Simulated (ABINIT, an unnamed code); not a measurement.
**CdCl2 (P-4m2): changed settings of a GW run in ABINIT**

A base run on CdCl2 (P-4m2), then changed inputs.

Calculated with ABINIT 10.8.3; LDA and many-body steps on it, plane waves.

## 1. The structure

It takes space group P-4m2 (No. 115, tetragonal). Conventional cell: a = 4.077 Å, b = 4.077 Å, c = 5.347 Å, α = 90.00°, β = 90.00°, γ = 90.00°. Cd has 4 Cl at 2.49 Å nearest. Cl has 2 Cd at 2.49 Å nearest. Farther neighbours and most contacts between anions are not listed.

The cell and positions are those that the Materials Project relaxed with its own functionals (PBE, PBE+U or r2SCAN), kept fixed.

## 2. Screening, 2×2×2 mesh, 75 bands, screening to 114.3 eV

This step: ABINIT 10.8.3; RPA screening on LDA, plane waves, norm-conserving pseudopotentials.

The RPA dielectric matrix is built and inverted for each q.

run.abi

```
acell 3*1.0 Angstrom
rprim 
  4.077075690000 0.000000000000 0.000000000000
  0.000000000000 4.077075690000 0.000000000000
  0.000000000000 0.000000000000 5.346555530000
ntypat 2
znucl 48 17
natom 3
typat 1 2 2
xred 
  0.500000000000 0.500000000000 0.500000000000
  0.000000000000 0.500000000000 0.231148640000
  0.500000000000 0.000000000000 0.768851360000
pp_dirpath "pseudos"
pseudos "Cd.upf, Cl.upf"
ecut 47
ngkpt 2 2 2
nshiftk 1
shiftk 0 0 0
kptopt 1
chksymbreak 0
istwfk *1
occopt 1
irdwfk 1
optdriver 3
nband 75
ecuteps 4.2
inclvkb 2
awtr 1
symchi 1
indata_prefix "in"
outdata_prefix "out"
tmpdata_prefix "tmp"
```

Started as:

```bash
> OMP_NUM_THREADS=1 mpirun -n 4 abinit run.abi > log
```

Log:

```text
.Version 10.8.3 of ABINIT. v10.8.2 released Aug 2026.

 Symmetries : space group P-4 m 2 (#115); Bravais tP (primitive tetrag.)
[... echo of the input left out ...]
== DATASET  1 ==================================================================
-   mpi_nproc: 4, omp_nthreads: 1 (-1 if OMP is not activated)

--- !DatasetInfo
iteration_state: {dtset: 1, }
dimensions: {natom: 3, nkpt: 6, mband: 75, nsppol: 1, nspinor: 1, nspden: 1, mpw: 9248, }
cutoff_energies: {ecut:  47.0, pawecutdg:  -1.0, }
electrons: {nelect:   3.40000000E+01, charge:   0.00000000E+00, occopt:   1.00000000E+00, tsmear:   1.00000000E-02, }

 SCREENING: Calculation of the susceptibility and dielectric matrices

 Based on a program developped by R.W. Godby, V. Olevano, G. Onida, and L. Reining.
 Incorporated in ABINIT by V. Olevano, G.-M. Rignanese, and M. Torrent.
.Using double precision arithmetic ; gwpc =  8

[... cell and pseudopotentials left out ...]
--------------------------------------------------------------------------------

 ==== K-mesh for the wavefunctions ====
 Number of points in the irreducible wedge :     6
[... list of points left out ...]
 Together with  8 symmetry operations and time-reversal symmetry
 yields     8 points in the full Brillouin Zone.

 ==== Q-mesh for the screening function ====
 Number of points in the irreducible wedge :     6
[... list of points left out ...]
 Together with  8 symmetry operations and time-reversal symmetry
 yields     8 points in the full Brillouin Zone.

 setmesh: FFT mesh size selected  =    32x   32x   45
          total number of points  =        46080

 vcoul_init : cutoff-mode = AUXILIARY_FUNCTION
 q-points for optical limit:   1
     1)      0.000010    0.000020    0.000030

- screening: taking advantage of time-reversal symmetry
- Maximum band index for partially occupied states nbvw = 17
- Remaining bands to be divided among processors   nbcw = 58
- Number of bands treated by each node ~14

 Number of electrons calculated from density =   34.0000; Expected =   34.0000
 average of density, n =  0.056691
 r_s =    1.6149
 omega_plasma =   22.9674 [eV]

 calculating chi0 at frequencies [eV] :
  1    0.000000E+00    0.000000E+00
  2    0.000000E+00    2.296735E+01

--------------------------------------------------------------------------------
  q-point number  1        q = ( 0.000000, 0.000000, 0.000000) [r.l.u.]
--------------------------------------------------------------------------------
[... chi0 elements left out ...]
 For q-point:  0.000010 0.000020 0.000030
  dielectric constant =   3.9758
  dielectric constant without local fields =   4.6525

  Average fulfillment of the sum rule on Im[epsilon] for q-point    1 :     42.98  [%]
[... wings left out ...]
  q-point number  2        q = ( 0.500000, 0.000000, 0.000000) [r.l.u.]
--------------------------------------------------------------------------------
[... chi0 elements left out ...]
  Average fulfillment of the sum rule on Im[epsilon] for q-point    2 :     49.23  [%]

 [... 4 further q-points ...]
```

It took 19 s on 4 MPI ranks of Intel Xeon Platinum 8488C (Sapphire Rapids), shared host; peak memory 1.1 GiB; 75 s of CPU time.

Numbers from this step:

| Item | Value |
| --- | --- |
| ε∞ with local fields, on this mesh, along the program's q direction | 3.976 |
| the same without local fields | 4.652 |
| plasma frequency | 22.97 eV |
| plane waves in the screening matrix | 245 |

Local fields lower ε∞ by 15 %. On a Γ-centred mesh this coarse the value itself is usually too large, while a short band sum pulls it down.

## 3. Base

The self-energy is evaluated for the states that the input lists, and the levels follow from it, in one-shot runs by the linearised quasiparticle equation.

This step: G0W0 on LDA, plane waves, norm-conserving pseudopotentials.

Changes to run.abi since step 2:

```diff
@@ -24,8 +24,15 @@
 irdwfk 1
-optdriver 3
+optdriver 4
 nband 75
+gwcalctyp 0
+ecutsigx 47
+symsigma 1
+nkptgw 1
+kptgw 
+  0.0000000000 0.0000000000 0.0000000000
+bdgw 
+  16 19
 ecuteps 4.2
-inclvkb 2
-awtr 1
-symchi 1
+irdscr 1
+ppmodel 1
 indata_prefix "in"
```

Log:

```text
.Version 10.8.3 of ABINIT. v10.8.2 released Aug 2026.

 Symmetries : space group P-4 m 2 (#115); Bravais tP (primitive tetrag.)
[... echo of the input left out ...]
== DATASET  1 ==================================================================
-   mpi_nproc: 4, omp_nthreads: 1 (-1 if OMP is not activated)

--- !DatasetInfo
iteration_state: {dtset: 1, }
dimensions: {natom: 3, nkpt: 6, mband: 75, nsppol: 1, nspinor: 1, nspden: 1, mpw: 9248, }
cutoff_energies: {ecut:  47.0, pawecutdg:  -1.0, }
electrons: {nelect:   3.40000000E+01, charge:   0.00000000E+00, occopt:   1.00000000E+00, tsmear:   1.00000000E-02, }

 SIGMA: Calculation of the GW corrections

 Based on a program developped by R.W. Godby, V. Olevano, G. Onida, and L. Reining.
 Incorporated in ABINIT by V. Olevano, G.-M. Rignanese, and M. Torrent.
.Using double precision arithmetic ; gwpc =  8

[... cell and pseudopotentials left out ...]
--------------------------------------------------------------------------------

 ==== K-mesh for the wavefunctions ====
 Number of points in the irreducible wedge :     6
[... list of points left out ...]
 Together with  8 symmetry operations and time-reversal symmetry
 yields     8 points in the full Brillouin Zone.

 ==== Q-mesh for screening function ====
 Number of points in the irreducible wedge :     6
[... list of points left out ...]
 Together with  8 symmetry operations and time-reversal symmetry
 yields     8 points in the full Brillouin Zone.

 vcoul_init : cutoff-mode = AUXILIARY_FUNCTION
 q-points for optical limit:   1
     1)      0.000010    0.000020    0.000030
 setmesh: FFT mesh size selected  =    48x   48x   64
          total number of points  =       147456

 Number of electrons calculated from density =   34.0000; Expected =   34.0000
 average of density, n =  0.056691
 r_s =    1.6149
 omega_plasma =   22.9674 [eV]

 === KS Band Gaps ===
  >>>> For spin  1
   Minimum direct gap =   2.7104 [eV], located at k-point      :   0.0000  0.0000  0.0000
   Fundamental gap    =   2.7104 [eV], Top of valence bands at :   0.0000  0.0000  0.0000
                                       Bottom of conduction at :   0.0000  0.0000  0.0000
 SIGMA fundamental parameters:
 PLASMON POLE MODEL  1
 number of plane-waves for SigmaX                 9227
 number of plane-waves for SigmaC and W            245
 number of plane-waves for wavefunctions          9227
 number of bands                                    75
 number of independent spin polarizations            1
 number of spinorial components                      1
 number of k-points in IBZ                           6
 number of q-points in IBZ                           6
 number of symmetry operations                       8
 number of k-points in BZ                            8
 number of q-points in BZ                            8
 number of frequencies for dSigma/dE                 9
 frequency step for dSigma/dE [eV]                0.25
 number of omega for Sigma on real axis              0
 max omega for Sigma on real axis  [eV]           0.00
 zcut for avoiding poles [eV]                     0.10

 EPSILON^-1 parameters (SCR file):
 dimension of the eps^-1 matrix on file            245
 dimension of the eps^-1 matrix used               245
 number of plane-waves for wavefunctions          9227
 number of bands                                    75
 number of q-points in IBZ                           6
 number of frequencies                               2
 number of real frequencies                          1
 number of imag frequencies                          1

 matrix elements of self-energy operator (all in [eV])

 Perturbative Calculation

--- !SelfEnergy_ee
iteration_state: {dtset: 1, }
kpoint     : [   0.000,    0.000,    0.000, ]
spin       : 1
KS_gap     :    2.710
QP_gap     :    5.161
Delta_QP_KS:    2.450
data: !SigmaeeData |
     Band     E0 <VxcDFT>   SigX SigC(E0)      Z dSigC/dE  Sig(E)    E-E0       E
       16   0.014 -15.402 -19.711   3.060   0.790  -0.266 -16.388  -0.987  -0.973
       17   0.014 -15.402 -19.711   3.060   0.790  -0.266 -16.388  -0.987  -0.973
       18   2.724 -11.106  -6.430  -2.913   0.830  -0.204  -9.642   1.464   4.188
       19   5.755  -9.237  -4.508  -3.152   0.840  -0.190  -7.912   1.324   7.079

== END DATASET(S) ==============================================================
================================================================================

 -outvars: echo values of variables after computation  --------
           etotal      0.0000000000E+00
            nband          75
             nkpt           6
          spgroup         115
 [... the other variables as echoed above ...]

 Calculation completed.
```

It took 4.2 s on 4 MPI ranks; peak memory 0.73 GiB; 16 s of CPU time.

This step gave:

| Item | Value |
| --- | --- |
| G0W0 gap on the points computed | 5.161 eV |
| starting gap on the mesh | 2.710 eV |
| k of the valence top | 0, 0, 0 |
| k of the conduction bottom | 0, 0, 0 |
| Z at the valence top | 0.79 |
| Z at the conduction bottom | 0.83 |
| least direct G0W0 gap on the computed points | 5.161 eV |

The gap on the mesh goes from 2.71 eV to 5.16 eV, a correction of +2.45 eV.

## 4. Smaller part of the screening matrix

Changes to run.abi since step 3:

```diff
@@ -34,3 +34,3 @@
   16 19
-ecuteps 4.2
+ecuteps 2.1
 irdscr 1
```

Log:

```text
.Version 10.8.3 of ABINIT. v10.8.2 released Aug 2026.

 Symmetries : space group P-4 m 2 (#115); Bravais tP (primitive tetrag.)
[... echo of the input left out ...]
== DATASET  1 ==================================================================
-   mpi_nproc: 4, omp_nthreads: 1 (-1 if OMP is not activated)

--- !DatasetInfo
iteration_state: {dtset: 1, }
dimensions: {natom: 3, nkpt: 6, mband: 75, nsppol: 1, nspinor: 1, nspden: 1, mpw: 9248, }
cutoff_energies: {ecut:  47.0, pawecutdg:  -1.0, }
electrons: {nelect:   3.40000000E+01, charge:   0.00000000E+00, occopt:   1.00000000E+00, tsmear:   1.00000000E-02, }

 SIGMA: Calculation of the GW corrections

 Based on a program developped by R.W. Godby, V. Olevano, G. Onida, and L. Reining.
 Incorporated in ABINIT by V. Olevano, G.-M. Rignanese, and M. Torrent.
.Using double precision arithmetic ; gwpc =  8

[... cell and pseudopotentials left out ...]
--------------------------------------------------------------------------------

 ==== K-mesh for the wavefunctions ====
 Number of points in the irreducible wedge :     6
[... list of points left out ...]
 Together with  8 symmetry operations and time-reversal symmetry
 yields     8 points in the full Brillouin Zone.

 ==== Q-mesh for screening function ====
 Number of points in the irreducible wedge :     6
[... list of points left out ...]
 Together with  8 symmetry operations and time-reversal symmetry
 yields     8 points in the full Brillouin Zone.

 vcoul_init : cutoff-mode = AUXILIARY_FUNCTION
 q-points for optical limit:   1
     1)      0.000010    0.000020    0.000030
 setmesh: FFT mesh size selected  =    48x   48x   64
          total number of points  =       147456

 Number of electrons calculated from density =   34.0000; Expected =   34.0000
[...]
number of k-points in IBZ                           6
 number of q-points in IBZ                           6
 number of symmetry operations                       8
 number of k-points in BZ                            8
 number of q-points in BZ                            8
 number of frequencies for dSigma/dE                 9
 frequency step for dSigma/dE [eV]                0.25
 number of omega for Sigma on real axis              0
 max omega for Sigma on real axis  [eV]           0.00
 zcut for avoiding poles [eV]                     0.10

 EPSILON^-1 parameters (SCR file):
 dimension of the eps^-1 matrix on file            245
 dimension of the eps^-1 matrix used                91
 number of plane-waves for wavefunctions          9227
 number of bands                                    75
 number of q-points in IBZ                           6
 number of frequencies                               2
 number of real frequencies                          1
 number of imag frequencies                          1

 matrix elements of self-energy operator (all in [eV])

 Perturbative Calculation

--- !SelfEnergy_ee
iteration_state: {dtset: 1, }
kpoint     : [   0.000,    0.000,    0.000, ]
spin       : 1
KS_gap     :    2.710
QP_gap     :    5.121
Delta_QP_KS:    2.411
data: !SigmaeeData |
     Band     E0 <VxcDFT>   SigX SigC(E0)      Z dSigC/dE  Sig(E)    E-E0       E
       16   0.014 -15.402 -19.711   3.098   0.799  -0.251 -16.370  -0.968  -0.954
       17   0.014 -15.402 -19.711   3.098   0.799  -0.251 -16.370  -0.968  -0.954
       18   2.724 -11.106  -6.430  -2.948   0.835  -0.198  -9.663   1.442   4.167
       19   5.755  -9.237  -4.508  -3.196   0.842  -0.188  -7.947   1.290   7.045

== END DATASET(S) ==============================================================
================================================================================

 -outvars: echo values of variables after computation  --------
           etotal      0.0000000000E+00
            nband          75
             nkpt           6
          spgroup         115
 [... the other variables as echoed above ...]

 Calculation completed.
```

Elapsed: 3 s, on 4 MPI ranks; peak memory 0.2 GiB.

This step gave:

```
G0W0 gap on the points computed              : 5.121 eV
starting gap on the mesh                     : 2.710 eV
k of the valence top                         : 0, 0, 0
k of the conduction bottom                   : 0, 0, 0
Z at the valence top                         : 0.799
Z at the conduction bottom                   : 0.835
least direct G0W0 gap on the computed points : 5.121 eV
```

## 5. More bands than the file holds

Changes to run.abi since step 4:

```diff
@@ -25,3 +25,3 @@
 optdriver 4
-nband 75
+nband 483
 gwcalctyp 0
@@ -34,3 +34,3 @@
   16 19
-ecuteps 2.1
+ecuteps 4.2
 irdscr 1
```

Log:

```text
.Version 10.8.3 of ABINIT. v10.8.2 released Aug 2026.

 Symmetries : space group P-4 m 2 (#115); Bravais tP (primitive tetrag.)
================================================================================
 Values of the parameters that define the memory need of the present run
     intxc =       0    ionmov =       0      iscf =       7    lmnmax =       6
     lnmax =       6     mgfft =      64  mpssoang =       3    mqgrid =    3119
     natom =       3  nloc_mem =       1    nspden =       1   nspinor =       1
    nsppol =       1      nsym =       8    n1xccc =    2501    ntypat =       2
    occopt =       1   xclevel =       1
-    mband =         483        mffmem =           1         mkmem =           2
       mpw =        9248          nfft =      147456          nkpt =           6
================================================================================
  Rough estimation (10% accuracy) of disk space for files :
================================================================================

--------------------------------------------------------------------------------
------------- Echo of variables that govern the present computation ------------
--------------------------------------------------------------------------------
 -outvars: echo values of preprocessed input variables --------
            acell      1.8897261259E+00  1.8897261259E+00  1.8897261259E+00 Bohr

             bdgw          16      19
      chksymbreak           0
             ecut      4.70000000E+01 Hartree
          ecuteps      4.20000000E+00 Hartree
         ecutsigx      4.70000000E+01 Hartree
          ecutwfn      4.70000000E+01 Hartree
-          fftalg         312
           irdscr           1
           irdwfk           1

              ixc       -1012
[...]
SIGMA: Calculation of the GW corrections

 Based on a program developped by R.W. Godby, V. Olevano, G. Onida, and L. Reining.
 Incorporated in ABINIT by V. Olevano, G.-M. Rignanese, and M. Torrent.
.Using double precision arithmetic ; gwpc =  8

 Real(R)+Recip(G) space primitive vectors, cartesian coordinates (Bohr,Bohr^-1):
 R(1)=  7.7045564  0.0000000  0.0000000  G(1)=  0.1297933  0.0000000  0.0000000
 R(2)=  0.0000000  7.7045564  0.0000000  G(2)=  0.0000000  0.1297933  0.0000000
 R(3)=  0.0000000  0.0000000 10.1035257  G(3)=  0.0000000  0.0000000  0.0989754
 Unit cell volume ucvol=  5.9974720E+02 bohr^3
 Angles (23,13,12)=  9.00000000E+01  9.00000000E+01  9.00000000E+01 degrees

--- Pseudopotential description ------------------------------------------------
- Cd Generated using ONCVPSP code by D. R. Hamann
- 48.00000  20.00000  180309                  znucl, zion, pspdat
12 -1012 2 -1 1336                            pspcod,pspxc,lmax,lloc,mmax
     nproj     2     2     2
  pspatm : epsatm=   23.37058476
         --- l  ekb(1:nproj) -->
[...]
pspatm: atomic psp has been read  and splines computed

- Cl Generated using ONCVPSP code by D. R. Hamann
- 17.00000   7.00000  180309                  znucl, zion, pspdat
12 -1012 2 -1 1016                            pspcod,pspxc,lmax,lloc,mmax
     nproj     2     2     2
  pspatm : epsatm=    8.88507506
         --- l  ekb(1:nproj) -->
[...]
1    3.854313    1.104197
             2   -2.920207   -0.831515
 pspatm: atomic psp has been read  and splines computed

   1.39878499E+03                                ecore*ucvol(ha*bohr**3)
--------------------------------------------------------------------------------

--- !ERROR
message: |
    Number of bands stored WFK file is less than required.
    WFK mband: 177, self-energy nband: 483

--- !ERROR
message: |
    Number of bands stored WFK file is less than required.
    WFK mband: 177, self-energy nband: 483

--- from the log ---
Number of bands stored WFK file is less than required.
    WFK mband: 177, self-energy nband: 483
```

Run time: 1.8 s. Hardware: 4 MPI ranks; peak memory 0.06 GiB.

The run stopped with an error after 1.8 s.

The program's words: Number of bands stored WFK file is less than required. WFK mband: 177, self-energy nband: 483

The fault put into this input: more bands than the file holds.

## 6. The runs together

Times are wall times on 4 MPI ranks of Intel Xeon Platinum 8488C (Sapphire Rapids), shared host, good to a factor of about two. A run's time includes the screening step that it read.

```csv
run,mesh,bands,screening cutoff (eV),DFT gap (eV),gap on the mesh (eV),direct (eV),ε∞ used,time
base,2×2×2,75,114.3,2.710,5.161,5.161,3.98,23 s
smaller part of the screening matrix,2×2×2,75,57.1,2.710,5.121,5.121,3.98,22 s
```

## 7. What came out

```
base                                 : 5.161 eV
smaller part of the screening matrix : 5.121 eV
known limits                         : not at the basis limit; d shell near the gap, gap tends to lie low; no spin-orbit coupling; coarse k mesh
```

In words: Smaller part of the screening matrix: −0.040 eV against base (keys changed: ecuteps). Bands and cutoff are finite, so the gap is not at the basis limit. The miss can reach some tenths of an eV and take either sign; the mesh is an error of its own. In the G0W0 runs levels were corrected at 1 k point alone, so a gap called «on the mesh» is the least over those, and an edge elsewhere would be missed. The 2×2×2 mesh is coarse for this cell, which bears on the long-range parts of exchange and screening. A d shell, filled or nearly so, lies near the gap. One-shot GW converges very slowly in bands there, not always from below, and on a semilocal start the gap tends to come out low; starts rich in exact exchange can overshoot instead. The many-body steps are scalar-relativistic: spin-orbit coupling is not in them.

[Paths, hosts, dates, memory and timing lines, banners, echoed tables and standing remarks are left out of the program output.]

[Logs are printed without paths, hosts, clocks, repeated set-up lines and the standing remarks that a program may print on its own settings, such as how far it seeks lower states.]

[Runs of the session that timed out or met a known fault of the program may be left out.]

[Hosts, paths, dates, database ids (printed as entryN), source tags and the programs' standing remarks are cut or masked in the printed files.]

[G0W0 gaps are taken among the corrected bands and points alone; a level outside them can change the order at an edge.]

[Where the unnamed code stands beside ABINIT at settings called matched, ABINIT's density can come from a denser mesh and the files from another edition; pairs whose starting gaps differed by over 0.03 eV were left out, so agreement reads better than it is.]
